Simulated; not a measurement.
## How TiSe2 absorbs and reflects light

Aim: the dielectric function of TiSe2, and the optical constants that follow from it. The cell comes from an older database entry, whose edges can differ from later determinations, mostly by under a per cent.

Calculated with an electronic-structure code; DFT, PBE, plane-wave PAW, default files, scalar-relativistic, independent-particle optical response without local fields.

**1. Starting point**

It takes space group P-3m1 (No. 164, trigonal). Conventional cell: a = 3.536 Å, b = 3.536 Å, c = 6.004 Å, α = 90.00°, β = 90.00°, γ = 120.00°. Nearest to Se lie 3 Ti at 2.55 Å. Nearest to Ti lie 6 Se at 2.55 Å. Farther neighbours and most contacts between anions are not listed.

**2. Ground state and bands**

First the ground state: is it a metal or has it a gap?

This step: DFT, PBE, plane-wave PAW, default files, scalar-relativistic, ground state.

input.yaml

```yaml
crystal:
  lattice:
    - [3.536, 0.0, 0.0]
    - [-1.768, 3.0622658278, 0.0]
    - [0.0, 0.0, 6.004]
  atoms:
    - { symbol: Se, position: [0.6666666667, 0.3333333333, 0.7448] }
    - { symbol: Se, position: [0.3333333333, 0.6666666667, 0.2552] }
    - { symbol: Ti, position: [0.0, 0.0, 0.0] }
kpoints:
  mp_grid: { grid: [7, 7, 4] }
  band_path:
    path:
      - [[0.0, 0.0, 0.0], [0.5, 0.0, 0.0], [0.33333333, 0.33333333, 0.0], [0.0, 0.0, 0.0], [0.0, 0.0, 0.5], [0.5, 0.0, 0.5], [0.33333333, 0.33333333, 0.5], [0.0, 0.0, 0.5]]
      - [[0.5, 0.0, 0.5], [0.5, 0.0, 0.0]]
      - [[0.33333333, 0.33333333, 0.0], [0.33333333, 0.33333333, 0.5]]
    npoints: 7
scf:
  occupations: { method: fermi_dirac, width: 0.05 }
  n_extra_bands: 7
hamiltonian:
  xc: pbe
  pseudopotentials: { kind: paw }
output:
  forces: true
  stress: true
  populations: true
  write_bands: true
  write_density: true
  write_potential: true
  elf: true
  volumetric_format: npy
```

Launch:

```console
$ dft run input.yaml --threads 4 --pin off --max-ram 8192MiB --backend cpu --events-out ev --progress --plain --runs-dir out
```

Numbers of over 12 decimals in the logs are rounded to 6 here.

Output:

```text
scf.n_extra_bands = 7 over 22 filled bands (N_el = 44.0): the run solves 29 bands
Engine: dft, aarch64-unknown-linux-gnu
Pseudopotentials: kind: paw
Pseudopotential: Se, paw, valence charge 16, recommended cutoff 420 eV (normal), Se.paw
Pseudopotential: Ti, paw, valence charge 12, recommended cutoff 420 eV (normal), Ti.paw
Functional definition: PBE
  parameter kappa = 0.804
  parameter beta = 0.066725
  exchange = pbe_x(kappa = kappa, mu = beta*pi^2/3)
  correlation = pbe_c(beta = beta)
Crystal: 3 atoms, lattice volume = 65.012 Å³
Basis set: ecut = 420 eV, 1287 PW (Γ), exchange–correlation on 48×48×90 points (8 copies of the dense FFT grid, shifted against one another)
Bands: 29, of which v1, the nominal top of the filled ones, is band 22 counted from 1 (21 counted from 0)
Symmetry: 12 space group operations
Space group: P-3m1 (ITA 164), of the structure as read, at distance tolerance 4.0e-5 Å
k-points: 28 of 196
Non-local potential: Se, projectors of the file, l = 0: 2, l = 1: 2, l = 2: 3, l = 3: 1
Non-local potential: Ti, projectors of the file, l = 0: 3, l = 1: 2, l = 2: 3, l = 3: 1
PAW form: soft (Blöchl's): semilocal exchange-correlation on the pseudo side does not see the compensation charge
PAW one-centre angular grid: Se, 590 points (default); XC on 64 Gauss nodes
PAW one-centre angular grid: Ti, 590 points (default); XC on 64 Gauss nodes
Initial density: superposition of atomic densities (neutral atoms: chi_scale 0, normalization atom), corrected by the library's trained network
Initial wavefunctions: pseudopotential atomic-orbital guess
Functional: x = pbe(κ = 0.804, μ = 0.219515), c = pbe(β = 0.066725)
SCF iter   1: F=—  HF=-13441.172300 eV  |F-HF|=—  |Δ(HF+E_count)|=         —  Δρ=2.05e-3  dr2=5.37e-3  ethr=1.77e-3  ⟨swp⟩=5.9  Hψ=3408  notcnv=0  defer=2
preconditioner: auto → LDOS  [metal: Δε(μ)=0.119 eV  Ē_g=8.632 eV  σ=0.050 eV  W_gap=0.49  n_scr=22 (ndim 8)  ℏωp=18.4 eV  f_vac=0.032  D(μ)=1.08/eV (n_scr^D=2)  β→1.0]
SCF iter   2: F=—  HF=-13441.173248 eV  |F-HF|=—  |Δ(HF+E_count)|=   9.48e-4  Δρ=2.46e-3  dr2=8.72e-3  ethr=1.22e-5  ⟨swp⟩=2.0  Hψ=1196  notcnv=0  defer=19
SCF iter   3: F=—  HF=-13441.172415 eV  |F-HF|=—  |Δ(HF+E_count)|=   8.33e-4  Δρ=4.46e-4  dr2=2.28e-4  ethr=1.22e-5  ⟨swp⟩=2.0  Hψ=907  notcnv=0  defer=19
SCF iter   4: F=—  HF=-13441.172391 eV  |F-HF|=—  |Δ(HF+E_count)|=   2.43e-5  Δρ=2.68e-5  dr2=4.69e-7  ethr=5.19e-7  ⟨swp⟩=1.3  Hψ=798  notcnv=0  defer=19
SCF iter   5: F=—  HF=-13441.172394 eV  |F-HF|=—  |Δ(HF+E_count)|=   2.97e-6  Δρ=1.49e-5  dr2=2.03e-7  ethr=1.07e-9  ⟨swp⟩=2.1  Hψ=1409  notcnv=0  defer=19
SCF iter   6: F=-13441.172394 eV  HF=-13441.172394 eV  |F-HF|=2.40e-9  |Δ(HF+E_count)|=   7.14e-8  Δρ=2.62e-6  dr2=4.19e-9  ethr=2.27e-10  ⟨swp⟩=10.7  Hψ=5054  notcnv=0
SCF 1 converged in 6 iterations: F = -13441.172394 eV  dr2 = 4.19e-9
  greatest PAW one-centre occupation: 1.000 electrons in one spin orbital (limit 2), on the Se atom at site 1 (counted from 0), in its partial waves of l = 2
NSCF: frozen V_eff on 66 k-points
SCF converged after 6 iterations
Free energy (F): -13441.172394 eV
Harris-Foulkes:  -13441.172394 eV  (|F-HF|=2.40e-9)
Internal energy: -13441.163368 eV  (E = F + TS)
E sigma→0 (E₀):  -13441.167881 eV
Entropy (-TS):   -0.009026 eV (-3.009 meV/atom)
Fermi energy:    9.675886 eV
--- Per-component energies (eV) ---
  E_band       = -922.458040
  E_kinetic    = 509.518736
  E_local      = -5777.826036  (includes V_loc(G=0)·N_el)
  E_nonlocal   = -1185.005951
  E_hartree    = 2790.798275
  E_xc         = -307.004375
  E_vxc        = -319.792096  (∫ρ·V_xc dr)
  E_paw        = -4868.996121  (= ΣΔE_a)
  E_vpaw       = 269.051955  (= ΣTr[D̂ρ^β])
  E_aug_tail   = -0.001079  (compensation charges beyond the density's cutoff)
  E_ewald      = -4602.646816
  E_smearing   = -0.009026  (= −TS)
  E_closure    = 0.000000  (closes the sum)
  Σ components = -13441.172394   (vs F -13441.172394, Δ=0.00e0)
--- Forces (eV/Å), atoms counted from 1 ---
  atom   1  Se    -0.00000000     0.00000000    -0.08281051
  atom   2  Se     0.00000000    -0.00000000     0.08281051
  atom   3  Ti    -0.00000000     0.00000000     0.00000000
  max |Σ_I F_I| component: 2.78e-17 eV/Å
--- Stress (GPa, compression-positive) ---
        0.916779       0.000000      -0.000000
        0.000000       0.916779      -0.000000
       -0.000000      -0.000000       2.436861
  P = ⅓ Tr σ = 1.4235 GPa (14.235 kbar)
--- Band table (eV; the first three rows and the last of 28) ---
  k-point 0: bands = [... 18 lower, 7.3461, 9.8379, 10.1263, 10.1263, 10.1269, 10.1269, 10.3166, 12.9783, ... 3 higher]
  k-point 1: bands = [... 18 lower, 7.3733, 8.4861, 10.0112, 10.0112, 10.1223, 10.1223, 10.7706, 13.1412, ... 3 higher]
  k-point 2: bands = [... 18 lower, 7.4017, 7.4017, 9.9068, 9.9068, 10.1130, 10.1130, 10.8883, 13.3020, ... 3 higher]
  k-point 27: bands = [... 18 lower, 6.2985, 6.6754, 7.6119, 7.6205, 10.6522, 10.8288, 11.1359, 12.7118, ... 3 higher]
--- Löwdin populations: 3 sites ---
  site symbol       q [e]
     0     Se     16.2821
     1     Se     16.2821
     2     Ti     11.2870
  spilling = 0.003380 (of n_electrons = 44.000000)
```

Wall time 1.5 s (4 threads of Arm Neoverse V2, shared host); peak memory 0.39 GiB; 5.3 s of CPU time.

In the SCF lines HF is the Harris–Foulkes energy and dr2 the Hartree energy of the density residual, in eV; the loop may stop once dr2 is under the threshold and the program's other checks hold. Hψ counts applications of the Hamiltonian.

Read-outs, printed or worked out from the files:

| Quantity | Value |
| --- | --- |
| free energy | -13441.1724 eV |
| Fermi energy | 9.676 eV |
| electrons | 44 |
| symmetry operations | 12 |
| pressure | 1.423 GPa |
| volume | 65.01 Å³ |
| gap on the path | 0 eV |

There are states at the Fermi level within the smearing, so the occupations stay smeared and the carriers get a Drude term. The cell is left with a pressure of 1.4 GPa and forces up to 0.08 eV/Å, as it stands unrelaxed at this level.

Electronic bands along the path, in eV, zero at the Fermi level; # counts the bands kept:

| point | #3 | #4 | #5 | #6 | #7 | #8 | #9 | #10 |
| --- | --- | --- | --- | --- | --- | --- | --- | --- |
| Γ | -2.33 | 0.16 | 0.45 | 0.45 | 0.45 | 0.45 | 0.64 | 3.30 |
| 0.57 of the way | -3.17 | -2.22 | -1.14 | -1.09 | 0.25 | 1.36 | 1.48 | 3.23 |
| M | -2.78 | -2.72 | -2.30 | -1.41 | 0.09 | 1.34 | 1.73 | 3.19 |
| 0.43 of the way | -2.82 | -2.74 | -2.43 | -2.22 | 0.73 | 1.39 | 1.67 | 2.94 |
| K | -3.97 | -2.59 | -2.59 | -2.40 | 1.09 | 1.62 | 1.62 | 2.57 |
| 0.43 of the way | -3.62 | -2.52 | -2.11 | -1.15 | 0.64 | 1.53 | 1.58 | 2.44 |
| Γ | -2.33 | 0.16 | 0.45 | 0.45 | 0.45 | 0.45 | 0.64 | 3.30 |
| 0.43 of the way | -2.31 | -0.94 | 0.36 | 0.36 | 0.45 | 0.45 | 1.05 | 3.43 |
| A | -2.27 | -2.27 | 0.23 | 0.23 | 0.44 | 0.44 | 1.21 | 3.63 |
| 0.57 of the way | -2.58 | -2.29 | -1.44 | -1.02 | 0.23 | 1.47 | 1.72 | 2.73 |
| L | -2.72 | -2.51 | -1.23 | -1.01 | -0.17 | 1.34 | 1.70 | 3.08 |
| 0.57 of the way | -2.98 | -2.87 | -2.14 | -1.71 | 0.61 | 1.39 | 1.50 | 2.90 |
| H | -3.82 | -3.15 | -2.10 | -2.10 | 1.10 | 1.25 | 1.25 | 3.39 |
| 0.43 of the way | -2.46 | -2.28 | -2.17 | -1.51 | 0.81 | 1.08 | 1.73 | 2.72 |
| A | -2.27 | -2.27 | 0.23 | 0.23 | 0.44 | 0.44 | 1.21 | 3.63 |
| jump to L | -2.72 | -2.51 | -1.23 | -1.01 | -0.17 | 1.34 | 1.70 | 3.08 |
| 0.43 of the way | -2.81 | -2.44 | -1.74 | -1.16 | -0.02 | 1.34 | 1.72 | 3.29 |
| M | -2.78 | -2.72 | -2.30 | -1.41 | 0.09 | 1.34 | 1.73 | 3.19 |
| jump to K | -3.97 | -2.59 | -2.59 | -2.40 | 1.09 | 1.62 | 1.62 | 2.57 |
| 0.43 of the way | -4.12 | -2.64 | -2.38 | -2.38 | 1.10 | 1.45 | 1.45 | 2.88 |
| H | -3.82 | -3.15 | -2.10 | -2.10 | 1.10 | 1.25 | 1.25 | 3.39 |

Valence density in the ac plane at fractional y = 0.000, with atoms of Ti within 0.2 Å of it. It is the smooth field of the valence electrons, not physical close to the nuclei.

Values in units of 1e0 e/Å³, 23 rows by 14 columns, each cell a mean:
```
8.9 7.4 3.9 1.0 0.3 0.2 0.2 0.2 0.2 0.2 0.4 1.5 4.6 7.9
5.4 4.1 2.0 0.6 0.3 0.2 0.2 0.2 0.2 0.2 0.3 0.8 2.4 4.5
1.6 1.2 0.7 0.3 0.3 0.3 0.3 0.3 0.3 0.3 0.3 0.4 0.8 1.3
0.3 0.3 0.2 0.2 0.3 0.3 0.4 0.4 0.4 0.3 0.3 0.2 0.2 0.3
0.1 0.1 0.2 0.2 0.3 0.4 0.4 0.5 0.4 0.4 0.3 0.2 0.2 0.1
0.1 0.1 0.1 0.2 0.3 0.4 0.4 0.5 0.4 0.3 0.3 0.2 0.1 0.1
0.1 0.1 0.1 0.2 0.2 0.3 0.4 0.4 0.4 0.3 0.2 0.1 0.1 0.1
0.0 0.1 0.1 0.1 0.2 0.2 0.3 0.3 0.3 0.2 0.2 0.1 0.1 0.1
0.0 0.0 0.1 0.1 0.1 0.2 0.2 0.2 0.2 0.1 0.1 0.1 0.0 0.0
0.0 0.0 0.0 0.0 0.1 0.1 0.1 0.1 0.1 0.1 0.1 0.0 0.0 0.0
0.0 0.0 0.0 0.0 0.0 0.1 0.1 0.1 0.1 0.1 0.0 0.0 0.0 0.0
0.0 0.0 0.0 0.0 0.0 0.1 0.1 0.1 0.1 0.1 0.0 0.0 0.0 0.0
0.0 0.0 0.0 0.0 0.1 0.1 0.1 0.1 0.1 0.1 0.1 0.0 0.0 0.0
0.0 0.0 0.0 0.1 0.1 0.1 0.2 0.2 0.2 0.1 0.1 0.1 0.0 0.0
0.0 0.1 0.1 0.1 0.2 0.2 0.3 0.3 0.3 0.2 0.1 0.1 0.1 0.0
0.1 0.1 0.1 0.1 0.2 0.3 0.4 0.4 0.4 0.3 0.2 0.1 0.1 0.1
0.1 0.1 0.1 0.2 0.3 0.4 0.4 0.5 0.4 0.3 0.2 0.2 0.1 0.1
0.1 0.1 0.2 0.2 0.3 0.4 0.4 0.5 0.4 0.4 0.3 0.2 0.2 0.1
0.2 0.2 0.2 0.2 0.3 0.3 0.4 0.4 0.4 0.3 0.3 0.2 0.2 0.2
0.9 0.7 0.4 0.3 0.3 0.3 0.3 0.3 0.3 0.3 0.3 0.3 0.5 0.7
4.3 3.3 1.6 0.5 0.3 0.2 0.2 0.2 0.2 0.2 0.3 0.7 1.9 3.6
8.4 6.8 3.5 0.9 0.3 0.2 0.2 0.2 0.2 0.2 0.4 1.4 4.2 7.3
9.9 8.5 4.7 1.3 0.3 0.2 0.2 0.1 0.2 0.2 0.4 1.9 5.5 9.0
```
Atoms in or near the plane, at fractional coordinates: Ti at (0.00, 0.00).

ELF in the ac plane at fractional y = 0.000, with atoms of Ti within 0.2 Å of it. It is the smooth field of the valence electrons, not physical close to the nuclei.

Ten even steps from '_' (0.01) to '@' (0.74), each cell a mean:
```
::**%%==..::--==--....++%%++
##%%##--::==****++--..==##%%
++==--::==##%%%%%%**--::--++
__....==##@@@@@@@@@@**--..__
__..::**%%@@@@@@@@@@%%++::..
....--**@@@@@@@@@@@@%%++--..
....--**%%@@@@@@@@@@%%++::..
__..::==##%%@@@@@@%%**==::..
____..--++##%%%%%%**==::..__
______..::--======--::..____
__________..........________
____________......__________
______....::------::..______
____..::==**######**==::____
____::==##%%@@@@@@%%**--..__
....--++%%@@@@@@@@@@##++::..
....--**%%@@@@@@@@@@%%++--..
__..--**%%@@@@@@@@@@%%++::..
____..==##@@@@@@@@@@##--..__
----::::++%%%%@@%%##==::::--
####**::::==**##**==::--**##
--**%%==..::====--::..++%%**
__--%%++....::--::....**##::
```
Atoms in or near the plane, at fractional coordinates: Ti at (0.00, 0.00).

(Part 1 of 2 ends here.)

[Logs are printed without paths, hosts, clocks, repeated set-up lines and the standing remarks that a program may print on its own settings, such as how far it seeks lower states.]

[Hosts, paths, dates, database ids (printed as entryN), source tags and the programs' standing remarks are cut or masked in the printed files.]
